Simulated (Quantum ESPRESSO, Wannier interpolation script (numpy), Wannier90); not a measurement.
# Strain and the Hall conductivities of Nb, part 2 of 2

How sensitive is the Hall response of Nb to the lattice?

Quantum ESPRESSO and Wannier90; PBE, plane waves, spinors with spin–orbit coupling; Wannier interpolation.

So far. Step 6 (Berry-phase sums): On the meshes from coarse to fine the spin Hall component z:xy at 300 K reads -71, -71 and -71 (hbar/e) S/cm. The last step changes it by under 1 %, so at the Fermi energy the sum has settled for this model. Step 7 (SCF on spinors, Quantum ESPRESSO): The run, held to time reversal, converged; its Fermi energy lies at 18.84 eV on this program's zero.

The database entry behind the starting cell differs from later determinations by our own check (about 0.8 % long, hydrogen-cycled sample), so it need not match the best structure at ambient conditions.

## (9) Interpolation on dense meshes

Level of this step: Wannier interpolation of PBE plane-wave DFT on spinors with spin-orbit coupling, PseudoDojo norm-conserving fully relativistic potentials; rigid bands, intrinsic parts (Wannier interpolation script (numpy)).

The same sums are made on Wannier90's model.

File berry.in:

```
seed = w
model = wannier90
reduce_mesh = true
fermi_energy = 18.83711
temperature = 300
threads = 4
electrons = 5
meshes = 42 42 42  90 90 90  138 138 138
outer_window = 12.65 57.78
frozen_window = 12.65 21.84
broadening = 0.1
```

Launch:

```console
python berry.py berry.in
```

Log:

```text
Wannier interpolation of Berry-phase quantities

 bands 38, functions 18, k-points 216 (6 6 6), neighbours 12
 states in the outer window: 30 to 36; frozen: 4 to 10
 subspace: Omega_I = 18.0554 A^2 [...]; least singular value of the projections 3.57e-02; [...]; share on the trial orbitals 0.9684
 total spread 21.3197 A^2
   n      centre (A)                     spread (A^2)
   1   -0.8760    0.0001    0.0001     1.2658
   2    0.0001   -0.8760   -0.0003     1.2658
   3    0.0000    0.0001   -0.8760     1.2658
   4    0.0001   -0.0003    0.8760     1.2658
   5    0.8760   -0.0001    0.0000     1.2658
   6   -0.8760   -0.0001    0.0001     1.2658
[...]
sums are averaged over 96 operations of the point group (48 with time reversal)
 Fermi level of the model for 5 electrons at 300 K: 18.8184 eV (-19 meV from the typed one)
 model ready after 4 s

 anomalous Hall conductivity at the Fermi level (S/cm)
   mesh            T = 0: yz          zx          xy    |  T: yz          zx          xy       seconds   points summed
   42   42   42          0.0         0.0         0.0  |         0.0         0.0         0.0       9.4     74088
   90   90   90          0.0         0.0         0.0  |         0.0         0.0         0.0       3.4     25920
  138  138  138          0.0         0.0         0.0  |         0.0         0.0         0.0      10.0     78624
 mesh 42 42 42: spin Hall z:xy x:yz y:zx     -70.9     -70.9     -70.9; orbital    4511.9    4511.9    4511.9; Nernst   0.000   0.000   0.000
 mesh 90 90 90: spin Hall z:xy x:yz y:zx     -71.0     -71.0     -71.0; orbital    4511.1    4511.1    4511.1; Nernst   0.000   0.000   0.000
 mesh 138 138 138: spin Hall z:xy x:yz y:zx     -71.1     -71.1     -71.1; orbital    4511.9    4511.9    4511.9; Nernst   0.000   0.000   0.000
 largest part removed by the averaging on the shifted mesh 42 42 42 (noise of model and mesh): ahc 0, shc 6, ohc 24

 at the Fermi level, T = 300 K: states below 5.000, density of states 1.423 /eV a cell
[...]
plasma energies xx yy zz (eV):    9.454    9.454    9.454
[...]
spin Hall conductivity ((hbar/e) S/cm); rows current, columns field
   x         0.0        0.0        0.0
             0.0        0.0      -71.1
             0.0       71.1        0.0
   y         0.0        0.0       71.1
             0.0        0.0        0.0
           -71.1        0.0        0.0
   z         0.0      -71.1        0.0
            71.1        0.0        0.0
             0.0        0.0        0.0
 orbital (atom-centred) Hall conductivity ((hbar/e) S/cm); rows current, columns field
   x         0.0        0.0        0.0
             0.0        0.0     4511.9
             0.0    -4511.9        0.0
   y         0.0        0.0    -4511.9
             0.0        0.0        0.0
          4511.9        0.0        0.0
   z         0.0     4511.9        0.0
         -4511.9        0.0        0.0
             0.0        0.0        0.0
[...]
done after 26 s
```

Elapsed: 27 s, on 4 threads of Arm Neoverse V2, shared host; peak memory 0.33 GiB.

The model follows the run's bands within 1.5 eV of the Fermi energy to 19 meV r.m.s. and 78 meV at worst, inside the 50 and 400 meV that were set as limits.

On the meshes from coarse to fine the spin Hall component z:xy at 300 K reads -71, -71 and -71 (hbar/e) S/cm. The last step changes it by under 1 %, so at the Fermi energy the sum has settled for this model.

## (10) The other members

The remaining members follow the same steps, on meshes that follow the cell. Their meshes and the values on the three meshes of the zone sum are listed; a run whose values don't stand shows the reason.

| run | SCF mesh | Wannier mesh | finest sum | spin Hall value on the three meshes |
| --- | --- | --- | --- | --- |
| volume strain -0.030 | 9×9×9 | 6×6×6 | 132×132×132 | -71, -72, -72 |
| volume strain +0.030 | 9×9×9 | 6×6×6 | 132×132×132 | -70, -69, -69 |
| volume strain +0.060 | 9×9×9 | 6×6×6 | 132×132×132 | -75, -75, -74 |

## (11) The runs together

| run | spin Hall conductivity ((hbar/e) S/cm) | miss along the path near the Fermi energy, r.m.s. (eV) |
| --- | --- | --- |
| unstrained | -71 | 0.0151 |
| volume strain -0.060 | -71 | 0.0186 |
| volume strain -0.030 | -72 | 0.0156 |
| volume strain +0.030 | -69 | 0.0142 |
| volume strain +0.060 | -74 | 0.0138 |

The runs together, line z:xy. Table of spin Hall conductivity, z:xy by shift of the Fermi energy, zero at the neutral filling; values in (hbar/e) S/cm:

| shift of the Fermi energy (eV) | unstrained | volume strain -0.060 | volume strain -0.030 | volume strain +0.030 | volume strain +0.060 |
| --- | --- | --- | --- | --- | --- |
| -1.50 | 456 | 174 | 349 | 384 | 253 |
| -1.35 | 97.8 | -24.8 | 31.5 | 200 | 334 |
| -1.20 | -54.9 | -110 | -85.4 | -18.9 | 33.4 |
| -1.05 | -175 | -232 | -208 | -149 | -95.3 |
| -0.90 | -295 | -340 | -318 | -277 | -237 |
| -0.75 | -370 | -417 | -393 | -350 | -334 |
| -0.60 | -332 | -582 | -432 | -274 | -241 |
| -0.45 | -501 | -308 | -399 | -566 | -579 |
| -0.30 | -149 | -107 | -133 | -167 | -196 |
| -0.15 | -77.2 | -63 | -72.4 | -79 | -88.6 |
| 0.00 | -71 | -71.1 | -71.5 | -69.1 | -74.4 |
| 0.15 | -124 | -148 | -134 | -116 | -115 |
| 0.30 | -273 | -275 | -268 | -268 | -275 |
| 0.45 | -343 | -349 | -340 | -340 | -354 |
| 0.60 | -376 | -363 | -370 | -380 | -390 |
| 0.75 | -342 | -331 | -339 | -346 | -351 |
| 0.90 | -319 | -311 | -317 | -322 | -327 |
| 1.05 | -305 | -298 | -304 | -307 | -312 |
| 1.20 | -285 | -281 | -284 | -286 | -290 |
| 1.35 | -270 | -267 | -269 | -271 | -274 |
| 1.50 | -260 | -258 | -259 | -260 | -262 |

The three components z:xy, x:yz and y:zx, in (ħ/e) S/cm:

| run | z:xy | x:yz | y:zx |
| --- | --- | --- | --- |
| unstrained | -71 | -71 | -71 |
| volume strain -0.060 | -71 | -71 | -71 |
| volume strain -0.030 | -72 | -72 | -72 |
| volume strain +0.030 | -69 | -69 | -69 |
| volume strain +0.060 | -74 | -74 | -74 |

## (12) A law for the trend

If no state crosses the Fermi energy abruptly, the value should move smoothly with the strain ε, and a parabola σ = c0 + c1 ε + c2 ε² should hold the slope and its change. Runs flagged as in doubt, or whose last mesh step exceeds 10 %, are not used. The run “unstrained” is left out of the fit.

| ε | computed ((hbar/e) S/cm) | fit | residual |
| --- | --- | --- | --- |
| -0.060 | -71 | -72 | 1 |
| -0.030 | -72 | -70 | -2 |
| 0.030 | -69 | -71 | 2 |
| 0.060 | -74 | -73 | -1 |

Least squares gives c0 = -69.83, c1 = -10 and c2 = -740.7 (hbar/e) S/cm, with an r.m.s. residual of 1.4. At ε = 0.000 the fit gives (-69.83) + (-10) × (0.000) + (-740.7) × (0.000)² = -70, and the run left out has -71.

## (13) Results

```json
{
 "spin Hall conductivity z:xy, unstrained": "-71 (hbar/e) S/cm",
 "spin Hall conductivity z:xy, volume strain -0.060": "-71 (hbar/e) S/cm",
 "spin Hall conductivity z:xy, volume strain -0.030": "-72 (hbar/e) S/cm",
 "spin Hall conductivity z:xy, volume strain +0.030": "-69 (hbar/e) S/cm",
 "spin Hall conductivity z:xy, volume strain +0.060": "-74 (hbar/e) S/cm"
}
```

**Reading.** The three components, equal by symmetry, span -74 to -69 (ħ/e) S/cm over the 5 runs whose values stand. The residuals aren't small against the spread, which can be noise of the meshes and models or real steps; the runs don't tell which. The fit misses the run left out by 1 (hbar/e) S/cm, against a spread of 5 over the series. All runs share the errors of the recipe, which such a test can't show. Only the intrinsic part is computed; wherever there are carriers, scattering adds side-jump and skew parts of either sign.

[Logs and program files are shortened in this print: banners, set-up blocks, solver, clock and traceback lines can be left out without a mark of their own.]

[Logs are printed without paths, hosts, clocks, repeated set-up lines and the standing remarks that a program may print on its own settings, such as how far it seeks lower states.]

[Hosts, paths, dates, database ids (printed as entryN), source tags and the programs' standing remarks are cut or masked in the printed files.]

[Where a cell is said to come from a database of computed structures, the database is the Materials Project.]

[Lattice constants of own cells that a recipe calls measured were typed without a cited source.]

[This study's Quantum ESPRESSO runs used version 7.5.]
